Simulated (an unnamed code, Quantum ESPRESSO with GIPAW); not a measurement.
**19F and 9Be NMR of BeF2, calculated**

Wanted: NMR shieldings and quadrupolar couplings for each site of BeF2.

Program: Quantum ESPRESSO with GIPAW 8.0dev (patched build). Level of theory: DFT, PBE, plane-wave PAW (pslibrary 1.0.0 recipes), scalar-relativistic, GIPAW; a patched development version of the program. Results are calculated unless marked as measured.

**1. Starting point**

The structure is trigonal, space group P3_121 (No. 152). Conventional cell: a = 4.688 Å, b = 4.688 Å, c = 5.185 Å, α = 90.00°, β = 90.00°, γ = 120.00°. Nearest to F lie 2 Be at 1.56 Å. Nearest to Be lie 4 F at 1.56 Å. Farther neighbours and most contacts between anions are not listed.

The cell is an entry of the Crystallography Open Database; it need not be the form that is stable at ambient conditions.

This structure had its atoms relaxed beforehand (DFT, PBE, plane-wave PAW, default files (PAW set soft_2), scalar-relativistic, the unnamed code), starting from the database entry, since shieldings follow bond lengths closely.

**2. Ground state**

The shielding is a linear response of the occupied states, which this run provides. It is converged far beyond what an energy needs, since the response uses the wavefunctions themselves. No empty states are asked for: the response is solved without them. The mesh has a spacing of 0.41 Å⁻¹ at most. The PAW files were made with ld1.x from the pslibrary 1.0.0 recipes, with GIPAW reconstruction switched on.

File scf.in:

```
&control
  calculation = 'scf'
  prefix = 'x'
  outdir = './tmp/'
  pseudo_dir = './'
/
&system
  ibrav = 0
  nat = 9
  ntyp = 2
  ecutwfc = 55
  ecutrho = 330
  nbnd = 24
/
&electrons
  conv_thr = 1.0d-10
  mixing_beta = 0.7
  electron_maxstep = 100
/
ATOMIC_SPECIES
  F 18.998 F.pbe-n-kjpaw_psl.1.0.0-gipaw.UPF
  Be 9.012 Be.pbe-n-kjpaw_psl.1.0.0-gipaw.UPF
CELL_PARAMETERS angstrom
  4.68800000 0.00000000 0.00000000
  -2.34400000 4.05992709 0.00000000
  0.00000000 0.00000000 5.18500000
ATOMIC_POSITIONS crystal
  F 0.58930627 0.86856832 0.11018639
  F 0.13143168 0.72073794 0.44351972
  F 0.27926206 0.41069374 0.77685305
  F 0.86856832 0.58930627 0.88981361
  F 0.72073794 0.13143168 0.55648028
  F 0.41069374 0.27926206 0.22314695
  Be 0.53708111 0.53708111 -0.00000000
  Be -0.00000000 0.46291889 0.66666667
  Be 0.46291889 0.00000000 0.33333333
K_POINTS automatic
  4 4 3 0 0 0
```

On the command line:

```sh
$ mpirun -np 4 pw.x -nk 4 -in scf.in > scf.out
```

What it wrote:

```text
[...]
as large as its charge; the limit is 4.5
     Functions over the limit replaced by smooth ones with the moment of the charge, as mend_augmentation asks: 1
     This moves results (see INPUT_PW). Waves and levels in the save fit builds from 8.0dev_s219 on
     using ibrav=0 with symmetry is DISCOURAGED, use correct ibrav instead

     bravais-lattice index     =            0
     lattice parameter (alat)  =       8.8590  a.u.
     unit-cell volume          =     665.9647 (a.u.)^3
     number of atoms/cell      =            9
     number of atomic types    =            2
     number of electrons       =        48.00
     number of Kohn-Sham states=           24
     kinetic-energy cutoff     =      55.0000  Ry
     charge density cutoff     =     330.0000  Ry
     scf convergence threshold =      1.0E-10
     mixing beta               =       0.7000
     number of iterations used =            8  plain     mixing
     Exchange-correlation= SLA-PW-PBX-PBC
                           (   1   4   3   4   0   0   0)
[...]
F                 7.00    18.99800     F ( 1.00)
     Be                2.00     9.01200     Be( 1.00)

      6 Sym. Ops. (no inversion) found ( 4 have fractional translation)
[...]
number of k points=     9
[...]
Dense  grid:    67437 G-vectors     FFT dimensions: (  54,  54,  60)

     Smooth grid:    36611 G-vectors     FFT dimensions: (  45,  45,  48)

     Check: negative core charge=   -0.000002

     Initial potential from superposition of free atoms

     starting charge      47.9995, renormalised to      48.0000
     Starting wfcs are   36 randomized atomic wfcs

     Self-consistent Calculation

     iteration #  1     ecut=    55.00 Ry     beta= 0.70
     Davidson diagonalization with overlap
     ethr =  1.00E-02,  avg # of iterations =  2.0

     total energy              =    -377.43117506 Ry
     estimated scf accuracy    <       0.81287300 Ry

     iteration #  2     ecut=    55.00 Ry     beta= 0.70
     Davidson diagonalization with overlap
     ethr =  1.69E-03,  avg # of iterations =  5.0

     total energy              =    -377.77782402 Ry
     estimated scf accuracy    <       0.48793407 Ry

     iteration #  3     ecut=    55.00 Ry     beta= 0.70
     Davidson diagonalization with overlap
     ethr =  1.02E-03,  avg # of iterations =  2.0

     total energy              =    -377.84401310 Ry
     estimated scf accuracy    <       0.02126396 Ry

[...]
total energy              =    -377.86292738 Ry
[...]
iteration # 16     ecut=    55.00 Ry     beta= 0.70
     Davidson diagonalization with overlap
     ethr =  2.33E-13,  avg # of iterations =  7.9

     total energy              =    -377.86292738 Ry
     estimated scf accuracy    <          1.6E-09 Ry

     iteration # 17     ecut=    55.00 Ry     beta= 0.70
     Davidson diagonalization with overlap
     ethr =  2.33E-13,  avg # of iterations =  6.0

     End of self-consistent calculation
     [one-electron energies left out]

!    total energy              =    -377.86292738 Ry
     total all-electron energy =     -1288.505116 Ry
     estimated scf accuracy    <          1.0E-11 Ry

     The total energy is the sum of the following terms:
     one-electron contribution =    -170.60264690 Ry
     hartree contribution      =     112.30802000 Ry
     xc contribution           =     -62.93290846 Ry
     ewald contribution        =    -177.02511456 Ry
     one-center paw contrib.   =     -79.61027746 Ry

     convergence has been achieved in  17 iterations
[...]
JOB DONE.
```

Wall time 17 s (4 MPI ranks of Arm Neoverse V2, shared host); peak memory 0.41 GiB.

It converged in 17 cycles to an estimated accuracy of 1e-11 Ry, on 9 irreducible k-points.

**3. GIPAW: job nmr**

The job finds the current that a weak uniform field induces (applied as a long wave, q_gipaw) and the field that this current makes at each nucleus. On atoms with p or d valence electrons much of the paramagnetic part arises close to the nucleus, where the PAW partial waves rebuild the true states. pawproj makes the reconstruction use the PAW data sets' own projectors.

File nmr.in:

```
&inputgipaw
  job = 'nmr'
  prefix = 'x'
  tmp_dir = './tmp/'
  restart_mode = 'from_scratch'
  verbosity = 'low'
  q_gipaw = 0.01
  spline_ps = .true.
  conv_threshold = 1.0d-14
  use_nmr_macroscopic_shape = .true.
  pawproj(1) = .true.
  pawproj(2) = .true.
/
```

On the command line:

```sh
$ mpirun -np 4 gipaw.x -in nmr.in > nmr.out
```

What it wrote:

```text
[banner, memory and clock lines left out]
[a note of our patched build left out]

     Parallelizing q-star over 1 images

     IMPORTANT: XC functional enforced from input :
     Exchange-correlation= PBE
                           (   1   4   3   4   0   0   0)
     Any further DFT definition will be discarded
     Please, verify this is what you really want

     In Be.pbe-n-kjpaw_psl.1.0.0-gipaw.UPF the largest augmentation function (projectors 2 and 4, L = 1) is 6.4 times
     as large as its charge; the limit is 4.5
     Functions over the limit replaced by smooth ones with the moment of the charge, as in the saved run: 1

     Check: negative core charge=   -0.000002
[...]
WARNING: some symmetry operations do not permute x, y and z, so the susceptibility and the shape term are
     wrong: all shieldings move alike (in wurtzite BN nosym gave 13 and 6 ppm more at 3 and 6 points an axis).
     Run pw.x with nosym, and raise the mesh until the susceptibility stays

     alpha_pv=     42.0289 eV

     spline_ps is .false., expect some extrapolation errors

     q-space interpolation up to    66.00 Rydberg

     GIPAW job: nmr
     NMR macroscopic correction: yes
             0.6667          0.0000          0.0000
             0.0000          0.6667          0.0000
             0.0000          0.0000          0.6667
[...]
Computing the magnetic susceptibility     isolve=0    ethr=  0.1000E-13
     Starting from scratch
     k-point #    1 of     9      pool #  1    cpu time:       0.5
[...]
End of magnetic susceptibility calculation

     f-sum rule (1st term):
           -39.8333         -0.0000          0.0000
            -0.0000        -39.8333          0.0000
             0.0000          0.0000        -39.8375

     f-sum rule (2nd term):
            -2.2878          0.0000          0.0000
             0.0000         -2.2878          0.0000
             0.0000          0.0000         -2.2837

     f-sum rule (should be   -42.1021):
           -42.1211         -0.0000          0.0000
            -0.0000        -42.1211          0.0000
             0.0000          0.0000        -42.1212

[... susceptibilities left out ...]
     Contributions to the NMR chemical shifts: -------------------------------

     Macroscopic shape contribution in ppm:                    6.75
             6.8531         -0.0000         -0.0000
            -0.0000          6.8531         -0.0000
            -0.0000         -0.0000          6.5438

     Core contribution in ppm:

     Atom  1  F   pos: (  0.155022  0.752202  0.121868)  core sigma:         306.42
     Atom  2  F   pos: ( -0.228937  0.624177  0.490540)  core sigma:         306.42
     Atom  3  F   pos: (  0.073915  0.355671  0.859211)  core sigma:         306.42
     Atom  4  F   pos: (  0.573915  0.510354  0.984148)  core sigma:         306.42
     Atom  5  F   pos: (  0.655022  0.113823  0.615476)  core sigma:         306.42
     Atom  6  F   pos: (  0.271063  0.241848  0.246804)  core sigma:         306.42
     Atom  7  Be  pos: (  0.268541  0.465126  0.000000)  core sigma:         130.01
     Atom  8  Be  pos: ( -0.231459  0.400900  0.737344)  core sigma:         130.01
     Atom  9  Be  pos: (  0.462919  0.000000  0.368672)  core sigma:         130.01

     Bare contribution in ppm:

     Atom  1  F   pos: (  0.155022  0.752202  0.121868)  bare sigma:         102.35
[...]
Atom  2  F   pos: ( -0.228937  0.624177  0.490540)  bare sigma:         102.35
[...]
Atom  3  F   pos: (  0.073915  0.355671  0.859211)  bare sigma:         102.35
[...]
Atom  4  F   pos: (  0.573915  0.510354  0.984148)  bare sigma:         102.35
[...]
Atom  5  F   pos: (  0.655022  0.113823  0.615476)  bare sigma:         102.35
[...]
Atom  6  F   pos: (  0.271063  0.241848  0.246804)  bare sigma:         102.35
[...]
Atom  7  Be  pos: (  0.268541  0.465126  0.000000)  bare sigma:         -20.30
[...]
Atom  8  Be  pos: ( -0.231459  0.400900  0.737344)  bare sigma:         -20.30
[...]
Atom  9  Be  pos: (  0.462919  0.000000  0.368672)  bare sigma:         -20.30
[...]
Diamagnetic contribution in ppm:

     Atom  1  F   pos: (  0.155022  0.752202  0.121868)  dia sigma:          43.67
[...]
Atom  2  F   pos: ( -0.228937  0.624177  0.490540)  dia sigma:          43.67
[...]
Atom  3  F   pos: (  0.073915  0.355671  0.859211)  dia sigma:          43.67
[...]
Atom  4  F   pos: (  0.573915  0.510354  0.984148)  dia sigma:          43.67
[...]
Atom  5  F   pos: (  0.655022  0.113823  0.615476)  dia sigma:          43.67
[...]
Atom  6  F   pos: (  0.271063  0.241848  0.246804)  dia sigma:          43.67
[...]
Atom  7  Be  pos: (  0.268541  0.465126  0.000000)  dia sigma:           0.87
[...]
Atom  8  Be  pos: ( -0.231459  0.400900  0.737344)  dia sigma:           0.87
[...]
Atom  9  Be  pos: (  0.462919  0.000000  0.368672)  dia sigma:           0.87
[...]
Paramagnetic contribution in ppm:

     Atom  1  F   pos: (  0.155022  0.752202  0.121868)  para sigma:         191.77
[...]
Atom  2  F   pos: ( -0.228937  0.624177  0.490540)  para sigma:         191.77
[...]
Atom  3  F   pos: (  0.073915  0.355671  0.859211)  para sigma:         191.77
[...]
Atom  4  F   pos: (  0.573915  0.510354  0.984148)  para sigma:         191.77
[...]
Atom  5  F   pos: (  0.655022  0.113823  0.615476)  para sigma:         191.77
[...]
Atom  6  F   pos: (  0.271063  0.241848  0.246804)  para sigma:         191.77
[...]
Atom  7  Be  pos: (  0.268541  0.465126  0.000000)  para sigma:          -8.36
[...]
Atom  8  Be  pos: ( -0.231459  0.400900  0.737344)  para sigma:          -8.36
[...]
Atom  9  Be  pos: (  0.462919  0.000000  0.368672)  para sigma:          -8.36
[...]
Paramagnetic US occ-occ contribution in ppm:

     Atom  1  F   pos: (  0.155022  0.752202  0.121868)  para_oo sigma:          -1.95
[...]
Atom  2  F   pos: ( -0.228937  0.624177  0.490540)  para_oo sigma:          -1.95
[...]
Atom  3  F   pos: (  0.073915  0.355671  0.859211)  para_oo sigma:          -1.95
[...]
Atom  4  F   pos: (  0.573915  0.510354  0.984148)  para_oo sigma:          -1.95
[...]
Atom  5  F   pos: (  0.655022  0.113823  0.615476)  para_oo sigma:          -1.95
[...]
Atom  6  F   pos: (  0.271063  0.241848  0.246804)  para_oo sigma:          -1.95
[...]
Atom  7  Be  pos: (  0.268541  0.465126  0.000000)  para_oo sigma:          -0.10
[...]
Atom  8  Be  pos: ( -0.231459  0.400900  0.737344)  para_oo sigma:          -0.10
[...]
Atom  9  Be  pos: (  0.462919  0.000000  0.368672)  para_oo sigma:          -0.10
[...]
Paramagnetic US L_R Q_R contribution in ppm:

     Atom  1  F   pos: (  0.155022  0.752202  0.121868)  para_lq sigma:        -288.89
[...]
Atom  2  F   pos: ( -0.228937  0.624177  0.490540)  para_lq sigma:        -288.89
[...]
Atom  3  F   pos: (  0.073915  0.355671  0.859211)  para_lq sigma:        -288.89
[...]
Atom  4  F   pos: (  0.573915  0.510354  0.984148)  para_lq sigma:        -288.89
[...]
Atom  5  F   pos: (  0.655022  0.113823  0.615476)  para_lq sigma:        -288.89
[...]
Atom  6  F   pos: (  0.271063  0.241848  0.246804)  para_lq sigma:        -288.89
[...]
Atom  7  Be  pos: (  0.268541  0.465126  0.000000)  para_lq sigma:          -3.29
[...]
Atom  8  Be  pos: ( -0.231459  0.400900  0.737344)  para_lq sigma:          -3.29
[...]
Atom  9  Be  pos: (  0.462919  0.000000  0.368672)  para_lq sigma:          -3.29
[...]
Total NMR chemical shifts in ppm: ---------------------------------------
     (adopting the Simpson convention for anisotropy and asymmetry)-----------

     Atom  1  F   pos: (  0.155022  0.752202  0.121868)  Total sigma:         360.11
           353.8000        -12.7733        -13.2765
           -12.4866        366.5349         14.6240
           -12.4403         15.4012        360.0077

     F       1    anisotropy:     41.87    eta:    0.1812
[...]
Atom  2  F   pos: ( -0.228937  0.624177  0.490540)  Total sigma:         360.11
[... its tensor is left out ...]
     Atom  3  F   pos: (  0.073915  0.355671  0.859211)  Total sigma:         360.11
[... its tensor is left out ...]
     Atom  4  F   pos: (  0.573915  0.510354  0.984148)  Total sigma:         360.11
[... its tensor is left out ...]
     Atom  5  F   pos: (  0.655022  0.113823  0.615476)  Total sigma:         360.11
[... its tensor is left out ...]
     Atom  6  F   pos: (  0.271063  0.241848  0.246804)  Total sigma:         360.11
[... its tensor is left out ...]
     Atom  7  Be  pos: (  0.268541  0.465126  0.000000)  Total sigma:         105.59
           105.9148         -0.6590         -0.0330
            -0.6590        105.1538          0.0190
            -0.6493          0.3749        105.7018

     Be      7    anisotropy:      1.35    eta:    0.8120
[...]
Atom  8  Be  pos: ( -0.231459  0.400900  0.737344)  Total sigma:         105.59
[... its tensor is left out ...]
     Atom  9  Be  pos: (  0.462919  0.000000  0.368672)  Total sigma:         105.59
[... its tensor is left out ...]
```

The job ended after 2.4 min (4 MPI ranks; peak memory 0.36 GiB; 9.5 min of CPU time).

(Continued in part 2 of 2.)

[Banner, clock, file and message-heading lines were taken out of the pw.x and gipaw.x logs.]

[Logs are printed without paths, hosts, clocks, repeated set-up lines and the standing remarks that a program may print on its own settings, such as how far it seeks lower states.]

[Hosts, paths, dates, database ids (printed as entryN), source tags and the programs' standing remarks are cut or masked in the printed files.]

[Where no reference line passes its bar on scatter, no shift is given, so a measured shift of this compound may stand uncompared.]
